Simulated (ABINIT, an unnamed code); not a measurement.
# TlBr (Fm-3m): third-order response, part 2 of 2

Wanted: vibrational spectra of TlBr (Fm-3m) from linear and non-linear response.

ABINIT 10.8.3; DFT LDA, scalar-relativistic, plane waves, HGH norm-conserving pseudopotentials.

So far. Step 2 (Relaxation): The volume changes by -4.3 % from the cell with which this run began. Step 5 (Linear response at Γ): The acoustic modes at Γ come out as far as 1.3 cm⁻¹ from zero, where they should vanish, a small numerical error; the Born charges miss their sum rule by 0.030 e, which is fair. The relaxed cell has a = 6.326 Å (conventional setting).

## Step 6: Modes with the sum rule

anaddb reads the merged derivatives, imposes the acoustic sum rule and charge neutrality, and adds the LO-TO term along chosen directions.

Contents of anaddb.abi:

```
ddb_filepath "gamma_DDB"
output_file "anaddb.abo"
outdata_prefix "anaddb"
asr 1
chneut 1
enunit 2
eivec 1
nph1l 1
qph1l 0.0 0.0 0.0 1.0
dieflag 1
nph2l 3
qph2l 
    1.0 0.0 0.0 0.0
    0.0 0.0 1.0 0.0
    1.0 1.0 1.0 0.0
nlflag 1
ramansr 1
alphon 1
prtmbm 1
```

Contents of mrgddb.in:

```
gamma_DDB
merged
3
dfpt_gammao_DS2_DDB
dfpt_gammao_DS3_DDB
gso_DDB
```

Started as:

```console
> mrgddb < mrgddb.in > mrgddb.log
> OMP_NUM_THREADS=1 anaddb anaddb.abi > anaddb.log
```

anaddb.abo, the main output file:

```text
[banners, grids, parts of the stress and lines that vanish by symmetry left out]
-outvars_anaddb: echo values of input variables ----------------------

 Flags :
[...]
Dielectric Tensor and Effective Charges
[...]
Effective charge tensors after
[...]
1          1       -0.000000000       -0.000000000       -0.000000000
[...]
1          2       -0.000000000       -0.000000000       -0.000000000
[...]
1          3       -0.000000000       -0.000000000       -0.000000000
[...]
2          1       -0.000000000       -0.000000000       -0.000000000
[...]
2          2       -0.000000000       -0.000000000       -0.000000000
[...]
2          3       -0.000000000       -0.000000000       -0.000000000
[...]
Phonon wavevector (reduced coordinates) :  0.00000  0.00000  0.00000
 Phonon energies in Hartree :
[...]
Phonon energies in meV     :
-  0.000000E+00  0.000000E+00  0.000000E+00  7.413557E+00  7.413557E+00
-  7.413557E+00
 Phonon frequencies in cm-1    :
-  0.000000E+00  0.000000E+00  0.000000E+00  5.979437E+01  5.979437E+01
-  5.979437E+01
 Phonon frequencies in Thz     :
-  0.000000E+00  0.000000E+00  0.000000E+00  1.792590E+00  1.792590E+00
-  1.792590E+00
 Phonon energies in Kelvin  :
-  0.000000E+00  0.000000E+00  0.000000E+00  8.603075E+01  8.603075E+01
-  8.603075E+01
[...]
-  1  0.00000000E+00  0.00000000E+00 -1.38912458E-03
-     0.00000000E+00  0.00000000E+00  0.00000000E+00
-  2  0.00000000E+00  0.00000000E+00 -1.38912485E-03
-     0.00000000E+00  0.00000000E+00  0.00000000E+00
[...]
-  1  0.00000000E+00  1.38912458E-03  0.00000000E+00
-     0.00000000E+00  0.00000000E+00  0.00000000E+00
-  2  0.00000000E+00  1.38912485E-03  0.00000000E+00
-     0.00000000E+00  0.00000000E+00  0.00000000E+00
[...]
-  1  1.38912458E-03  0.00000000E+00  0.00000000E+00
-     0.00000000E+00  0.00000000E+00  0.00000000E+00
-  2  1.38912485E-03  0.00000000E+00  0.00000000E+00
-     0.00000000E+00  0.00000000E+00  0.00000000E+00
[...]
-  1  0.00000000E+00  0.00000000E+00 -8.68566024E-04
-     0.00000000E+00  0.00000000E+00  0.00000000E+00
-  2  0.00000000E+00  0.00000000E+00  2.22167045E-03
-     0.00000000E+00  0.00000000E+00  0.00000000E+00
[...]
-  1  0.00000000E+00  8.68566024E-04  0.00000000E+00
-     0.00000000E+00  0.00000000E+00  0.00000000E+00
-  2  0.00000000E+00 -2.22167045E-03  0.00000000E+00
-     0.00000000E+00  0.00000000E+00  0.00000000E+00
[...]
-  1  8.68566024E-04  0.00000000E+00  0.00000000E+00
-     0.00000000E+00  0.00000000E+00  0.00000000E+00
-  2 -2.22167045E-03  0.00000000E+00  0.00000000E+00
-     0.00000000E+00  0.00000000E+00  0.00000000E+00
[...]
-     1          0.000000    -0.000000     0.000000     0.000000
-     2          0.000000    -0.000000     0.000000     0.000000
-     3         -0.000000     0.000000    -0.000000     0.000000
-     4          0.000000    -0.000000    -2.623262     2.623262
-     5          0.000000     2.623262    -0.000000     2.623262
-     6          2.623262    -0.000000     0.000000     2.623262
[...]
-   1     Real    0.0000E+00  0.0000E+00  0.0000E+00  0.0000E+00  0.0000E+00  0.0000E+00  0.0000E+00
[...]
-   2     Real    0.0000E+00  0.0000E+00  0.0000E+00  0.0000E+00  0.0000E+00  0.0000E+00  0.0000E+00
[...]
-   3     Real    0.0000E+00  0.0000E+00  0.0000E+00  0.0000E+00  0.0000E+00  0.0000E+00  0.0000E+00
[...]
-   4     Real    0.0000E+00  0.0000E+00  3.9157E-05  0.0000E+00  0.0000E+00  0.0000E+00  3.9157E-05
[...]
-   5     Real    0.0000E+00  3.9157E-05  0.0000E+00  0.0000E+00  0.0000E+00  0.0000E+00  3.9157E-05
[...]
-   6     Real    3.9157E-05  0.0000E+00  0.0000E+00  0.0000E+00  0.0000E+00  0.0000E+00  3.9157E-05
[...]
-         0.000000000       0.000000000       0.000000000
-         0.000000000       0.000000000       0.000000000
[...]
Phonon at Gamma, with non-analyticity in the
[...]
Phonon energies in Hartree :
[...]
Phonon energies in meV     :
-  0.000000E+00  0.000000E+00  0.000000E+00  7.413557E+00  7.413557E+00
-  1.325334E+01
 Phonon frequencies in cm-1    :
-  0.000000E+00  0.000000E+00  0.000000E+00  5.979437E+01  5.979437E+01
-  1.068954E+02
 Phonon frequencies in Thz     :
-  0.000000E+00  0.000000E+00  0.000000E+00  1.792590E+00  1.792590E+00
-  3.204642E+00
 Phonon energies in Kelvin  :
-  0.000000E+00  0.000000E+00  0.000000E+00  8.603075E+01  8.603075E+01
-  1.537986E+02
[...]
-  1  0.00000000E+00  0.00000000E+00 -1.38912458E-03
[...]
-  2  0.00000000E+00  0.00000000E+00 -1.38912485E-03
[...]
Phonon at Gamma, with non-analyticity in the
[...]
Phonon energies in Hartree :
[...]
Phonon energies in meV     :
-  0.000000E+00  0.000000E+00  0.000000E+00  7.413557E+00  7.413557E+00
-  1.325334E+01
 Phonon frequencies in cm-1    :
-  0.000000E+00  0.000000E+00  0.000000E+00  5.979437E+01  5.979437E+01
-  1.068954E+02
 Phonon frequencies in Thz     :
-  0.000000E+00  0.000000E+00  0.000000E+00  1.792590E+00  1.792590E+00
-  3.204642E+00
 Phonon energies in Kelvin  :
-  0.000000E+00  0.000000E+00  0.000000E+00  8.603075E+01  8.603075E+01
-  1.537986E+02
[...]
Phonon at Gamma, with non-analyticity in the
[...]
Phonon energies in Hartree :
[...]
Phonon energies in meV     :
-  0.000000E+00  0.000000E+00  0.000000E+00  7.413557E+00  7.413557E+00
-  1.325334E+01
 Phonon frequencies in cm-1    :
-  0.000000E+00  0.000000E+00  0.000000E+00  5.979437E+01  5.979437E+01
-  1.068954E+02
 Phonon frequencies in Thz     :
-  0.000000E+00  0.000000E+00  0.000000E+00  1.792590E+00  1.792590E+00
-  3.204642E+00
 Phonon energies in Kelvin  :
-  0.000000E+00  0.000000E+00  0.000000E+00  8.603075E+01  8.603075E+01
-  1.537986E+02
[...]
-  1  0.00000000E+00 -1.38912459E-03  0.00000000E+00
[...]
-  2  0.00000000E+00 -1.38912480E-03  0.00000000E+00
[...]
-  1  1.38912460E-03  0.00000000E+00  0.00000000E+00
[...]
-  2  1.38912480E-03  0.00000000E+00  0.00000000E+00
[...]
-  1  8.89912001E-05  5.64818682E-04 -6.53809882E-04
[...]
-  2 -2.27627048E-04 -1.44472722E-03  1.67235427E-03
[...]
-  1  7.03575529E-04 -4.28856405E-04 -2.74719125E-04
[...]
-  2 -1.79964783E-03  1.09695472E-03  7.02693111E-04
[...]
-         0.000000000       0.000000000       0.000000000
-         0.000000000       0.000000000       0.000000000
[...]
-         0.000000000       0.000000000       0.000000000
-         0.000000000       0.000000000       0.000000000
-         0.000000000       0.000000000       0.000000000
[...]
-         0.000000000       0.000000000       0.000000000
-         0.000000000       0.000000000       0.000000000
-         0.000000000       0.000000000       0.000000000
[...]
Direction                     Dielectric constant
[...]
0.00000   0.00000   1.00000     22.58984188
   1.00000   1.00000   1.00000     22.58984188
-
```

Numbers from this step:

```
miss of the charge sum rule                      : 0.02985 e
highest optical zone-centre mode (no LO-TO term) : 59.79 cm⁻¹
lowest optical zone-centre mode                  : 59.79 cm⁻¹
mean static dielectric constant                  : 22.59
highest mode moved by the LO-TO term             : 106.9 cm⁻¹
```

No LO-TO term; unit eigenvectors of the mass-weighted matrix, from anaddb's displacements. The modes at Γ (shares of kinetic energy by element, %):

```tsv
mode	frequency (cm⁻¹)	symmetry	Tl %	Br %
1	0.0	acoustic	72	28
2	0.0	acoustic	72	28
3	0.0	acoustic	72	28
4	59.8	T1u	28	72
5	59.8	T1u	28	72
6	59.8	T1u	28	72
```

Displacements in mode 4 (59.8 cm⁻¹), the largest set to 1:
```
Tl1  0.00  0.00 -0.39
Br2  0.00  0.00  1.00
```

Trace of the oscillator strength, degenerate modes summed. Lines of the infrared spectrum (strongest = 100):

```tsv
position (cm⁻¹)	lines merged	IR intensity, relative
60	3	100
```

Static dielectric tensor (ions relaxed, fixed cell):

```
22.59  0.00  0.00
 0.00 22.59  0.00
 0.00  0.00 22.59
```

The rule moves no optical mode by more than 0.1 cm⁻¹.

## Step 7: Sum rules set otherwise (asr 0)

Without the rule the raw error of the acoustic modes shows.

Changes to anaddb.abi since step 6:

```diff
@@ -3,4 +3,4 @@
 outdata_prefix "anaddb"
-asr 1
-chneut 1
+asr 0
+chneut 0
 enunit 2
```

mrgddb.in is that of step 6.

anaddb.abo, the main output file:

```text
[banners, grids, parts of the stress and lines that vanish by symmetry left out]
-outvars_anaddb: echo values of input variables ----------------------

 Flags :
[...]
Dielectric Tensor and Effective Charges
[...]
Effective charge tensors after
[...]
1          1       -0.000000000       -0.000000000       -0.000000000
[...]
1          2       -0.000000000       -0.000000000       -0.000000000
[...]
1          3       -0.000000000       -0.000000000       -0.000000000
[...]
2          1       -0.000000000       -0.000000000       -0.000000000
[...]
2          2       -0.000000000       -0.000000000       -0.000000000
[...]
2          3       -0.000000000       -0.000000000       -0.000000000
[...]
Phonon wavevector (reduced coordinates) :  0.00000  0.00000  0.00000
 Phonon energies in Hartree :
[...]
Phonon energies in meV     :
-  1.632706E-01  1.632706E-01  1.632707E-01  7.418141E+00  7.418141E+00
-  7.418141E+00
 Phonon frequencies in cm-1    :
-  1.316867E+00  1.316867E+00  1.316867E+00  5.983134E+01  5.983134E+01
-  5.983134E+01
 Phonon frequencies in Thz     :
-  3.947867E-02  3.947867E-02  3.947867E-02  1.793699E+00  1.793699E+00
-  1.793699E+00
 Phonon energies in Kelvin  :
-  1.894677E+00  1.894677E+00  1.894677E+00  8.608395E+01  8.608395E+01
-  8.608395E+01
[...]
-  1  0.00000000E+00  0.00000000E+00  1.38979323E-03
-     0.00000000E+00  0.00000000E+00  0.00000000E+00
-  2  0.00000000E+00  0.00000000E+00  1.38741306E-03
-     0.00000000E+00  0.00000000E+00  0.00000000E+00
[...]
-  1  0.00000000E+00 -1.38979323E-03  0.00000000E+00
-     0.00000000E+00  0.00000000E+00  0.00000000E+00
-  2  0.00000000E+00 -1.38741306E-03  0.00000000E+00
-     0.00000000E+00  0.00000000E+00  0.00000000E+00
[...]
-  1  1.38979323E-03  0.00000000E+00  0.00000000E+00
-     0.00000000E+00  0.00000000E+00  0.00000000E+00
-  2  1.38741306E-03  0.00000000E+00  0.00000000E+00
-     0.00000000E+00  0.00000000E+00  0.00000000E+00
[...]
-  1  0.00000000E+00  0.00000000E+00 -8.67495711E-04
-     0.00000000E+00  0.00000000E+00  0.00000000E+00
-  2  0.00000000E+00  0.00000000E+00  2.22273985E-03
-     0.00000000E+00  0.00000000E+00  0.00000000E+00
[...]
-  1  0.00000000E+00  8.67495711E-04  0.00000000E+00
-     0.00000000E+00  0.00000000E+00  0.00000000E+00
-  2  0.00000000E+00 -2.22273985E-03  0.00000000E+00
-     0.00000000E+00  0.00000000E+00  0.00000000E+00
[...]
-  1  8.67495711E-04  0.00000000E+00  0.00000000E+00
-     0.00000000E+00  0.00000000E+00  0.00000000E+00
-  2 -2.22273985E-03  0.00000000E+00  0.00000000E+00
-     0.00000000E+00  0.00000000E+00  0.00000000E+00
[...]
-     1         -0.000000     0.000000    -0.018656     0.018656
-     2         -0.000000     0.018656     0.000000     0.018656
-     3         -0.018656     0.000000     0.000000     0.018656
-     4         -0.000000     0.000000    -2.631073     2.631073
-     5          0.000000     2.631073     0.000000     2.631073
-     6          2.631073    -0.000000     0.000000     2.631073
[...]
-   1     Real    0.0000E+00  0.0000E+00  1.3423E-09  0.0000E+00  0.0000E+00  0.0000E+00  1.3423E-09
[...]
-   2     Real    0.0000E+00  1.3423E-09  0.0000E+00  0.0000E+00  0.0000E+00  0.0000E+00  1.3423E-09
[...]
-   3     Real    1.3423E-09  0.0000E+00  0.0000E+00  0.0000E+00  0.0000E+00  0.0000E+00  1.3423E-09
[...]
-   4     Real    0.0000E+00  0.0000E+00  3.9411E-05  0.0000E+00  0.0000E+00  0.0000E+00  3.9411E-05
[...]
-   5     Real    0.0000E+00  3.9411E-05  0.0000E+00  0.0000E+00  0.0000E+00  0.0000E+00  3.9411E-05
[...]
-   6     Real    3.9411E-05  0.0000E+00  0.0000E+00  0.0000E+00  0.0000E+00  0.0000E+00  3.9411E-05
[...]
-         0.000000000       0.000000000       0.000000000
-         0.000000000       0.000000000       0.000000000
[...]
Phonon at Gamma, with non-analyticity in the
[...]
Phonon energies in Hartree :
[...]
Phonon energies in meV     :
-  1.632706E-01  1.632706E-01  1.671728E-01  7.418141E+00  7.418141E+00
-  1.328546E+01
 Phonon frequencies in cm-1    :
-  1.316867E+00  1.316867E+00  1.348339E+00  5.983134E+01  5.983134E+01
-  1.071544E+02
 Phonon frequencies in Thz     :
-  3.947867E-02  3.947867E-02  4.042220E-02  1.793699E+00  1.793699E+00
-  3.212409E+00
 Phonon energies in Kelvin  :
-  1.894677E+00  1.894677E+00  1.939959E+00  8.608395E+01  8.608395E+01
-  1.541713E+02
[...]
-  1  0.00000000E+00  0.00000000E+00 -1.38979323E-03
[...]
-  2  0.00000000E+00  0.00000000E+00 -1.38741306E-03
[...]
Phonon at Gamma, with non-analyticity in the
[...]
Phonon energies in Hartree :
[...]
Phonon energies in meV     :
-  1.632706E-01  1.632707E-01  1.671728E-01  7.418141E+00  7.418141E+00
-  1.328546E+01
 Phonon frequencies in cm-1    :
-  1.316867E+00  1.316867E+00  1.348339E+00  5.983134E+01  5.983134E+01
-  1.071544E+02
 Phonon frequencies in Thz     :
-  3.947867E-02  3.947867E-02  4.042219E-02  1.793699E+00  1.793699E+00
-  3.212409E+00
 Phonon energies in Kelvin  :
-  1.894677E+00  1.894677E+00  1.939959E+00  8.608395E+01  8.608395E+01
-  1.541713E+02
[...]
Phonon at Gamma, with non-analyticity in the
[...]
Phonon energies in Hartree :
[...]
Phonon energies in meV     :
-  1.632706E-01  1.632707E-01  1.671728E-01  7.418141E+00  7.418141E+00
-  1.328546E+01
 Phonon frequencies in cm-1    :
-  1.316867E+00  1.316867E+00  1.348339E+00  5.983134E+01  5.983134E+01
-  1.071544E+02
 Phonon frequencies in Thz     :
-  3.947867E-02  3.947867E-02  4.042219E-02  1.793699E+00  1.793699E+00
-  3.212409E+00
 Phonon energies in Kelvin  :
-  1.894677E+00  1.894677E+00  1.939959E+00  8.608395E+01  8.608395E+01
-  1.541713E+02
[...]
-  1  1.12642494E-03 -6.82107260E-04 -4.44321703E-04
[...]
-  2  1.12449583E-03 -6.80939066E-04 -4.43560743E-04
[...]
-  1  8.04404933E-04  8.04402405E-04  8.04401563E-04
[...]
-  2  7.95863703E-04  7.95861180E-04  7.95860339E-04
[...]
-  1  8.88953423E-05  5.64114255E-04 -6.53009597E-04
[...]
-  2 -2.27771985E-04 -1.44540108E-03  1.67317306E-03
[...]
-  1  7.02706784E-04 -4.28339017E-04 -2.74367767E-04
[...]
-  2 -1.80050962E-03  1.09751113E-03  7.02998484E-04
[...]
-         0.000000000       0.000000000       0.000000000
-         0.000000000       0.000000000       0.000000000
[...]
-         0.000000000       0.000000000       0.000000000
-         0.000000000       0.000000000       0.000000000
-         0.000000000       0.000000000       0.000000000
[...]
-         0.000000000       0.000000000       0.000000000
-         0.000000000       0.000000000       0.000000000
-         0.000000000       0.000000000       0.000000000
[...]
Direction                     Dielectric constant
[...]
0.00000   0.00000   1.00000     22.67141938
   1.00000   1.00000   1.00000     22.67141938
-
```

Read from the output:

```yaml
highest_optical_zone_centre_mode_no_lo_to_term: 59.83 cm⁻¹
lowest_optical_zone_centre_mode: 59.83 cm⁻¹
mean_static_dielectric_constant: 22.67
```

Zone-centre frequencies as printed; negative means imaginary. Modes:

```tsv
mode	frequency (cm⁻¹)
1	1.32
2	1.32
3	1.32
4	59.83
5	59.83
6	59.83
```

## Step 8: Outcome

* space group after relaxation: Fm-3m
* volume per atom: 31.6 Å³
* highest optical zone-centre mode (no LO-TO term): 59.8 cm⁻¹
* highest mode moved by the LO-TO term: 106.9 cm⁻¹
* mean high-frequency dielectric constant: 7.07
* largest Born charge in size (third of the trace): 2.04 e
* mean static dielectric constant: 22.6
* imaginary optical modes at the zone centre (no q mesh in this session): none

What this shows: No mode is Raman active in this structure; the strongest infrared line lies at 60 cm⁻¹. At the LDA level the optical modes of TlBr (Fm-3m) at the zone centre (no LO-TO term) lie at 60 cm⁻¹. Along the directions run, the highest mode that the macroscopic field moves lies at 107 cm⁻¹. Lattice motion raises the mean dielectric constant from 7.068 to 22.59. The Born charge of Br is -2.040 e against a formal charge of -1: displacements drive charge along the bonds, a mark of mixed ionic and covalent bonding and of large LO-TO splittings. The Lyddane-Sachs-Teller relation holds: (ωLO/ωTO)² is 3.20 and ε₀/ε∞ is 3.20. These are harmonic frequencies at zero temperature: anharmonic shifts and linewidths and thermal expansion are left out. Spin-orbit coupling is left out, which can matter for the heavy elements here. The HGH files keep few electrons and have no core correction, which is cheap but rough for Tl. The structure comes from a database by way of an earlier relaxation and need not be the phase that is stable at ambient conditions.

[Host names and launcher messages were left out of these logs when they were recorded.]

[Logs are printed without paths, hosts, clocks, repeated set-up lines and the standing remarks that a program may print on its own settings, such as how far it seeks lower states.]

[Hosts, paths, dates, database ids (printed as entryN), source tags and the programs' standing remarks are cut or masked in the printed files.]
